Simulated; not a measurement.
# MgF2 (P4_2/mnm): Be_Mg, q = −1, part 2 of 2

How does the lattice of MgF2 (P4_2/mnm) respond to Be_Mg at charge −1, and which states lie at the filling edge? The model is a cell of 72 host atoms with 1 Mg taken out and 1 Be put in.

Plane-wave PAW DFT, PBEsol; relaxation and single points of a defect supercell at fixed charge in a uniform background.

So far: The starting structure; Relaxation, PBEsol.

## Step 3: Levels and charges at this geometry

Level of this step: plane-wave PAW DFT, PBEsol; single point of a charged defect supercell on the structure relaxed with PBEsol; PAW set soft_1.

The relaxed structure is kept and the sampling changed to a 2×2×2 shifted mesh. This run also reports how far each state near the gap is spread, and the spin density at the nuclei.

The sampling is now a 2×2×2 shifted mesh.

Contents of qm1_M1.point/input.yaml:

```yaml
crystal:
  checkpoint: "../qm1_M1.relax.run"
  host: checkpoint
total_charge: -1
basis:
  ecutwfc: 420
  xc_grid: 2
hamiltonian:
  xc: pbesol
  pseudopotentials: { kind: paw, paw: { folder: soft_1 }, xc_functional: pbe }
kpoints:
  mp_grid: { grid: [2, 2, 2], shift: [0.5, 0.5, 0.5] }
magnetization:
  spin_polarized: true
  initial_magnetization: 1
  spin_locking: { lock_magnetization: hard }
scf:
  occupations: { method: fermi_dirac, width: 0.01 }
  max_iter: 60
output:
  forces: true
  eigenvalues: true
  charged_corrections:
    epsilon: [2.03, 2.03, 2.06]
    static_epsilon: [5.73, 5.73, 4.84]
    defect_position: [0.5, 0.5, 0.666667]
  eigenstates: { localisation: true }
  populations: true
  efg: {}
  band_densities: [{ bands: [v1, v1] }, { bands: [c1, c1] }]
  write_density: true
  write_potential: true
  volumetric_format: npy
checkpoint:
  read: "../qm1_M1.relax.run"
  write: "../qm1_M1.point.run"
  compress: false
  write_wavefunctions: false
  write_every: 100000
```

Started as:

```console
> dft run input.yaml --threads 4 --pin off --max-ram 7536MiB --backend cpu --events-out ev --progress --plain --runs-dir out
```

Numbers of over 12 decimals in the logs are rounded to 6 here.

The program printed:

```text
[...]
crystal.checkpoint: the structure is that of <dir>, a `relax` run, at its step 6: its result, under pbesol at a charge of -1 e; 72 atoms read, 0 with a starting moment; crystal.structure_sha256 for this input is
[...]
Crystal: 72 atoms, lattice volume = 791.292 Å³
Basis set: ecut = 420 eV, 15483 PW (Γ), exchange–correlation on 128×128×128 points (8 copies of the dense FFT grid, shifted against one another)
Bands: 357, of which v1, the nominal top of the filled ones, is band 285 counted from 1 (284 counted from 0)
Symmetry: 1 space group operations
[...]
k-points: 4 of 8 (time reversal used)
[...]
Stability of the state it starts from, as read at its close in the collinear treatment: not read negative (Ritz values of 1 − χ₀K, real part plus size of imaginary part, from 1.1 to 1.2, by its mixing steps under no symmetry); [...]
Starting moments: Σ|m| = 1 μB on 72 of 72 sites; this step starts from the density that it was given
[...]
iter 1 solved again at ethr=4.17e-8 eV; its pass at ethr=3.10e-3 eV (dr2=2.38e-4 eV) is discarded
[...]
SCF iter   5: F=-82597.491008 eV  HF=-82597.491008 eV  |F-HF|=1.32e-8  |Δ(HF+E_count)|=   9.95e-8  Δρ=9.03e-7 (↑9.02e-7 ↓9.03e-7)  dr2=2.19e-8  dr2_m=3.63e-10  M=1.000 μB ∫|m|=1.013 μB  ethr=1.76e-11  ⟨swp⟩=11.6  Hψ=18149  notcnv=0
SCF 1 converged in 5 iterations: F = -82597.491008 eV  dr2 = 2.19e-8
[...]
SCF converged after 5 iterations
Magnetization: 1.0000 μB (285.0000 up, 284.0000 down)
Absolute magnetization: 1.0141 μB (∫|ρ↑−ρ↓|, with the PAW one-centre terms)
[...]
Per-site moments (μB) at R_I (Å): [(0.00398892, 0.822121), (0.00406662, 0.826664), (0.00247993, 0.815090), [... 69 left out ...]
Free energy (F): -82597.491008 eV
[...]
Internal energy: -82597.491008 eV  (E = F + TS)
E sigma→0 (E₀):  -82597.491008 eV
Fermi energy:    9.461852 (↑ 10.028645, ↓ 5.805336) eV
[...]
--- Forces (eV/Å), atoms counted from 1 ---
  atom   1  Mg     0.00015713    -0.00031541     0.00039916
  atom   2  Mg     0.00057688     0.00055334    -0.00273022
  [... 12 atoms left out ...]
  atom  15  F     -0.00632294    -0.00768454     0.00048165
  [... 12 atoms left out ...]
  atom  28  F      0.00585147    -0.00480343    -0.00071504
  [... 5 atoms left out ...]
  atom  34  F      0.00570122    -0.00578720    -0.00209936
  [... 13 atoms left out ...]
  atom  48  F     -0.00535312     0.00537640     0.00072812
  [... 4 atoms left out ...]
  atom  53  F     -0.00056679     0.00324815    -0.00163649
  atom  54  F     -0.00672028     0.00550444    -0.00138671
  [... 1 atom left out ...]
  atom  56  Mg     0.00078214    -0.00230816     0.01329511
  [... 5 atoms left out ...]
  atom  62  Mg    -0.00255808     0.00231753    -0.01307215
  [... 5 atoms left out ...]
  atom  68  Be    -0.00038899     0.00034839    -0.00046625
  [... 2 atoms left out ...]
  atom  71  F      0.00516137     0.00584485    -0.00182530
  [... 1 atom left out ...]
  max |Σ_I F_I| component: 1.05e-5 eV/Å
--- PAW observables at the nuclei: V_zz in 10²¹ V/m², potentials from the cell's mean, atoms counted from 1 ---
  [... 28 lines on atoms farther from the defect left out ...]
  atom  15  F  V_zz =    +6.722587   η = 0.9743   by run symmetry: allowed
            electrostatic potential = -735.584240 V   contact ρ = 3115.487649 e/Å³   contact ρ_s (e/Å³): all electrons +0.390211, valence +0.404143
  [... 24 lines on atoms farther from the defect left out ...]
  atom  28  F  V_zz =    -6.577359   η = 0.8687   by run symmetry: allowed
[...]
atom  34  F  V_zz =    -6.572629   η = 0.8665   by run symmetry: allowed
[...]
atom  48  F  V_zz =    -6.572085   η = 0.8677   by run symmetry: allowed
[...]
atom  53  F  V_zz =    -5.290524   η = 0.3597   by run symmetry: allowed
[...]
atom  54  F  V_zz =    -6.576951   η = 0.8682   by run symmetry: allowed
[...]
atom  56  Mg V_zz =    +1.359092   η = 0.2065   by run symmetry: allowed
[...]
atom  62  Mg V_zz =    +1.361830   η = 0.2103   by run symmetry: allowed
[...]
atom  68  Be V_zz =    -0.057443   η = 0.9156   by run symmetry: allowed
[...]
atom  71  F  V_zz =    +6.684031   η = 0.9816   by run symmetry: allowed
[...]
F Makov-Payne    = n/a  (the rows are of the electrons' constant alone; dft place-levels tells what screens the charge)
[...]
--- Band table (eV; the first three rows and the last of 8) ---
[...]
[... further k-points left out ...]
--- Löwdin populations: 72 sites ---
  site symbol       q [e]    m [muB]
     0     Mg      8.3779     0.0338
     1     Mg      8.3789     0.0342
  [... 12 atoms left out ...]
    14      F      7.7571     0.0036
  [... 12 atoms left out ...]
    27      F      7.7563     0.0039
  [... 5 atoms left out ...]
    33      F      7.7564     0.0039
  [... 13 atoms left out ...]
    47      F      7.7564     0.0039
  [... 4 atoms left out ...]
    52      F      7.7808     0.0040
    53      F      7.7563     0.0039
  [... 1 atom left out ...]
    55     Mg      8.3824     0.0377
  [... 5 atoms left out ...]
    61     Mg      8.3824     0.0378
  [... 5 atoms left out ...]
    67     Be      0.4036     0.0128
  [... 2 atoms left out ...]
    70      F      7.7572     0.0036
  [... 1 atom left out ...]
  spilling = 0.004595 (of n_electrons = 569.000000)
--- Band densities, each state counted as filled ---
  window                                       electrons  max residual (eV)  cut levels
  bands: [v1, v1]                    1.000000 + 1.000000             1.1e-4           0
  bands: [c1, c1]                    1.000000 + 1.000000             1.9e-4           0
```

It took 2.4 min on 4 threads of Arm Neoverse V2, shared host; peak memory 5.2 GiB.

Under PBEsol at a 2×2×2 shifted mesh the largest force component on this structure is 0.01 eV/Å.

From eigenstates.tsv, first k-point; energies on the run's zero. The participation number counts the atoms that a state is spread over, of 72; bands count from 0.

```
spin  band  energy (eV)  occupation  participation  largest share on  share
down   278        1.768        1.00           16.8               F28   0.10
down   279        1.785        1.00           31.4               F15   0.08
down   280        1.802        1.00           28.4               F35   0.05
down   281        1.809        1.00           31.5               F15   0.07
down   282        1.923        1.00           31.4               F71   0.08
down   283        2.114        1.00           11.5               F71   0.17
down   284        9.496        0.00           70.4               F24   0.02
down   285       10.703        0.00           55.6               F27   0.03
down   286       10.725        0.00           54.0               F65   0.03
down   287       10.828        0.00           63.9               F11   0.03
down   288       11.723        0.00           63.6               F22   0.02
  up   279        1.778        1.00           31.9               F15   0.07
  up   280        1.794        1.00           28.3               F35   0.06
  up   281        1.801        1.00           31.2               F15   0.08
  up   282        1.915        1.00           31.3               F71   0.08
  up   283        2.107        1.00           11.5               F71   0.17
  up   284        9.427        1.00           70.3               F24   0.02
  up   285       10.635        0.00           55.6               F27   0.03
  up   286       10.659        0.00           54.1               F65   0.03
  up   287       10.763        0.00           63.9               F11   0.03
  up   288       11.656        0.00           63.6               F22   0.02
  up   289       11.730        0.00           55.4               F21   0.03
```

Under PBEsol at the first k-point of a 2×2×2 shifted mesh, the highest filled state is spin up, spread over 70 of 72 atoms, and the lowest empty one, 0.07 eV above it, is spin down, spread over 70 of 72 atoms.

Löwdin populations of the atoms near the centre, and their excess over far atoms of the same element, which can also hold differences between inequivalent host sites (the log counts sites from 0):

```csv
atom,distance from the centre (Å),electrons,excess
Be68,0.01,0.404,-
F54,1.80,7.756,-0.024
F48,1.80,7.756,-0.024
F34,1.81,7.756,-0.024
F28,1.81,7.756,-0.024
F15,1.84,7.757,-0.023
F71,1.85,7.757,-0.023
Mg56,3.00,8.382,0.005
```

The atoms' spheres hold 0.21 of the 1 μB, none over 0.01 μB.

Isotropic hyperfine couplings from the contact spin densities (Fermi contact term with core polarisation, no dipolar part), the largest:

| atom | isotope | distance from the centre (Å) | contact spin density (e/Å³) | A (MHz) |
| --- | --- | --- | --- | --- |
| F22 | 19F | 4.77 | 0.542 | 338.0 |
| F42 | 19F | 4.77 | 0.542 | 337.9 |
| F24 | 19F | 6.99 | 0.540 | 336.4 |
| F40 | 19F | 6.98 | 0.540 | 336.4 |
| F27 | 19F | 4.63 | 0.525 | 327.6 |
| F45 | 19F | 4.62 | 0.525 | 327.5 |
| F47 | 19F | 4.62 | 0.525 | 327.5 |
| F29 | 19F | 4.63 | 0.525 | 327.4 |
| F21 | 19F | 4.63 | 0.525 | 327.3 |
| F39 | 19F | 4.62 | 0.525 | 327.2 |

Spin density in the ab plane at fractional z = 0.667, through the centre, with atoms of Mg and F and Be within 0.45 Å of it.

Values in units of 1e-3 e/Å³, 13 rows by 16 columns, each cell a mean:
```
1.3 1.9 1.9 1.4 0.8 0.5 0.7 0.8 1.1 1.8 1.9 1.4 0.9 0.6 1.0 1.1
2.0 2.0 1.7 1.2 0.4 4.9 1.6 0.8 1.8 1.9 1.9 1.3 0.4 4.4 1.1 1.1
1.5 1.4 1.3 1.2 0.4 1.7 0.5 0.8 1.4 1.5 1.6 1.5 0.5 2.6 0.7 0.9
1.1 0.4 1.1 0.4 1.0 0.9 0.8 1.0 0.9 0.4 0.8 0.7 1.4 1.2 1.1 1.4
1.2 0.7 6.0 0.9 0.8 1.2 1.1 1.2 0.8 0.7 6.3 0.9 1.2 1.9 1.8 1.9
0.9 0.6 0.4 0.4 0.9 1.1 1.4 1.7 1.4 0.6 0.3 0.4 1.2 1.8 2.0 1.4
1.0 1.4 1.6 1.3 1.0 0.8 1.3 1.3 1.1 1.7 1.1 1.0 1.1 1.2 1.4 0.9
1.5 2.0 1.9 1.4 0.4 1.2 0.5 1.0 1.6 1.4 1.1 1.0 0.4 0.8 0.5 0.8
1.6 1.7 1.8 1.7 0.4 4.9 2.2 0.4 1.0 1.1 1.2 1.1 0.3 5.1 2.4 0.6
1.3 0.9 0.6 1.0 1.2 0.7 0.6 0.9 1.0 0.7 0.5 0.8 0.8 0.5 0.4 1.0
1.2 0.3 5.0 1.3 1.1 1.8 1.7 1.6 1.1 0.4 3.9 1.0 0.9 1.5 1.5 1.7
1.5 0.4 2.1 0.6 1.0 1.8 2.0 1.9 1.2 0.4 2.9 0.7 0.9 1.7 2.0 2.0
1.2 1.4 1.2 1.1 1.3 1.7 1.8 1.1 0.9 1.0 1.0 1.0 1.3 1.8 2.0 1.2
```
Columns run along a (9.3 Å), rows up along b (9.3 Å). Atoms in or near the plane, at fractional coordinates: Mg at (0.00, 0.00), F at (0.36, 0.36), F at (0.15, 0.16), Mg at (0.00, 0.50), F at (0.35, 0.85), F at (0.15, 0.65), Mg at (0.50, 0.00), F at (0.85, 0.35), F at (0.65, 0.15), Be at (0.50, 0.50), F at (0.84, 0.85), F at (0.64, 0.64).

Electrostatic potential energy in the ab plane at fractional z = 0.667, through the centre, with atoms of Mg and F and Be within 0.45 Å of it. With pseudopotentials it is smooth inside the atoms' cores, unlike the true potential.

Ten even steps from '_' (-45 eV) to '@' (11 eV), each cell a mean:
```
__..**%%@@@@@@@@@@@@%%==____..##%%@@@@@@@@@@@@%%==__
==**%%@@@@@@@@@@%%##%%##++==**%%@@@@@@@@@@%%%%%%##++
%%%%@@@@@@@@@@##--..==%%%%%%%%@@@@@@@@@@##--::++%%%%
@@@@@@@@@@@@@@**..__--%%@@@@@@@@@@@@@@@@++..__--%%@@
@@@@@@@@@@@@@@%%==--**@@@@@@@@@@@@@@@@@@##--::++@@@@
@@@@@@@@@@@@@@@@@@%%@@@@@@@@@@@@@@@@@@@@@@%%%%@@@@@@
@@@@@@**++%%@@@@@@@@@@@@@@@@@@@@####%%@@@@@@@@@@@@@@
@@@@**....==%%@@@@@@@@@@@@@@@@++::::**@@@@@@@@@@@@@@
@@@@++....==@@@@@@@@@@@@@@@@@@==__..++@@@@@@@@@@@@@@
##%%##++++%%@@@@@@@@@@@@%%%%%%**--==##@@@@@@@@@@%%##
..--##%%@@@@@@@@@@@@@@##++==**%%%%@@@@@@@@@@@@%%**..
____**%%@@@@@@@@@@@@%%**::..--##@@@@@@@@@@@@@@%%--__
__..**%%@@@@@@@@@@@@%%**--::==%%@@@@@@@@@@@@@@%%==__
==**%%@@@@@@@@@@%%****%%##**##@@@@@@@@@@@@%%##%%##++
%%%%@@@@@@@@@@%%--..::##@@@@@@@@@@@@@@@@%%--::==%%%%
@@@@@@@@@@@@@@%%::__::##@@@@@@@@@@@@@@@@##..__::##@@
@@@@@@@@@@@@@@@@**==**@@@@@@@@@@@@@@@@@@%%==--++@@@@
@@@@@@@@@@@@@@@@@@@@@@@@@@@@@@@@@@@@@@@@@@%%%%@@@@@@
@@@@@@**++##@@@@@@@@@@@@@@@@@@@@##**%%@@@@@@@@@@@@@@
@@@@**::..--%%@@@@@@@@@@@@@@@@##::..==%%@@@@@@@@@@@@
@@@@**::..--%%@@@@@@@@@@@@@@@@**..__--%%@@@@@@@@@@@@
##%%%%**++##@@@@@@@@@@%%####%%%%++==##@@@@@@@@@@%%##
..--##@@@@@@@@@@@@@@%%**....--##@@@@@@@@@@@@@@%%**..
____**%%@@@@@@@@@@@@%%--______**%%@@@@@@@@@@@@%%--__
```
Columns run along a (9.3 Å; values clipped at the 3rd and 97th percentile), rows up along b (9.3 Å). Atoms in or near the plane, at fractional coordinates: Mg at (0.00, 0.00), F at (0.36, 0.36), F at (0.15, 0.16), Mg at (0.00, 0.50), F at (0.35, 0.85), F at (0.15, 0.65), Mg at (0.50, 0.00), F at (0.85, 0.35), F at (0.65, 0.15), Be at (0.50, 0.50), F at (0.84, 0.85), F at (0.64, 0.64).

Valence density in the ab plane at fractional z = 0.667, through the centre, with atoms of Mg and F and Be within 0.45 Å of it. It is the smooth field of the valence electrons, not physical close to the nuclei.

Values in e/Å³, 13 rows by 16 columns, each cell a mean:
```
 6  0  0  0  0  1  0  3  6  0  0  0  0  0  0  3
 0  0  0  0  1  8  4  0  0  0  0  0  1  7  3  0
 0  0  0  0  1  4  2  0  0  0  0  0  1  5  2  0
 0  1  3  1  0  0  0  0  0  1  2  0  0  0  0  0
 0  2  9  3  0  0  0  0  0  3  9  2  0  0  0  0
 3  1  1  0  0  0  0  0  0  1  2  0  0  0  0  2
14  1  0  0  0  0  0  0  0  0  0  0  0  0  0  8
 1  0  0  0  0  3  3  0  0  0  0  0  0  2  2  1
 0  0  0  0  1  6  5  0  0  0  0  0  1  8  5  0
 0  0  0  0  0  0  0  0  0  0  0  0  0  1  1  0
 0  1  8  3  0  0  0  0  0  1  7  3  0  0  0  0
 0  1  4  2  0  0  0  0  0  1  5  2  0  0  0  0
12  1  0  0  0  0  0  7 12  1  0  0  0  0  0  7
```
Columns run along a (9.3 Å), rows up along b (9.3 Å). Atoms in or near the plane, at fractional coordinates: Mg at (0.00, 0.00), F at (0.36, 0.36), F at (0.15, 0.16), Mg at (0.00, 0.50), F at (0.35, 0.85), F at (0.15, 0.65), Mg at (0.50, 0.00), F at (0.85, 0.35), F at (0.65, 0.15), Be at (0.50, 0.50), F at (0.84, 0.85), F at (0.64, 0.64).

From the caveats of place-levels on the PBEsol run of this state at a 2×2×2 shifted mesh, each cut to its opening words:

- charge −1 (1 μB): it parts from the run at its places by a charge that spreads by about 4.5 Å along one vector (1.6 Å or more is wide), by its potential at epsilon [2.03, 2.03, [...]
- charge −1 (1 μB): a band-filling correction moves a carrier to the host's band edge, which changes its energy by -0.712 eV
- charge −1 (1 μB): its alignment with the host at atomic sites is doubtful: the mean over the far sites moves by -0.0986 eV from their farther parts to their nearer, more than [...]
- charge −1 (1 μB): flagged: stability check not made

## Step 4: What came out

| Quantity | Value |
| --- | --- |
| charge | −1 |
| total moment | 1.00 μB, locked in the input |
| energy gained in the first finished relaxation of this state as set up | 1.50 eV, from the randomly displaced start |
| largest displacement from the ideal sites | 0.21 Å |
| neighbours of Be68 | F 1.80, F 1.80, F 1.81, F 1.81, F 1.84, F 1.85 Å |
| move of Be68 off its site | 0.00 Å |
| highest filled state at the first k-point | spin up, spread over 70 of 72 atoms |
| lowest empty state at the first k-point | 0.07 eV above it, spin down, spread over 70 of 72 atoms |

At charge −1 the cell relaxes by 1.50 eV from its start (a figure that depends in part on that start) in its first finished relaxation; after the last one (PBEsol) atoms stand up to 0.21 Å from the ideal sites; at the first k-point the highest filled state is spread over 70 of 72 atoms and the lowest empty one lies 0.07 eV above it. place-levels (PBEsol) holds charge −1 at 1 μB, and puts (0/−1) at 6.93 eV (with band filling) above the valence top, with a gap of 6.89 eV. The energy fell by 1.497 eV from the randomly displaced start; against the sites as typed, F28 ends farthest off, by 0.21 Å, once the mean shift is taken out. Against a neutral run at the same places, place-levels reads the difference in charge as wide (4.48 Å where it is widest against the cell, wide from 1.61 Å); the carrier so read can be that of either run. Under PBEsol at a 2×2×2 shifted mesh, the place-levels run that reads this state adds a band-filling term of -0.71 eV, which it does where it finds carriers beyond a band edge of the host. Under PBEsol the spin or a carrier reads as spread out; as far as it is, those hyperfine couplings shrink as the cell grows and aren't those of a centre alone. Limits: PBEsol makes the gap too small and tends to spread out bound carriers.

[Logs are printed without paths, hosts, clocks, repeated set-up lines and the standing remarks that a program may print on its own settings, such as how far it seeks lower states.]

[Hosts, paths, dates, database ids (printed as entryN), source tags and the programs' standing remarks are cut or masked in the printed files.]

[A defect's name tells the site on which it was built; relaxed atoms can leave that site.]

[For some hosts the program warned that the k-mesh of the response run may be too coarse for force constants and the static dielectric constant; such warnings are not shown here.]
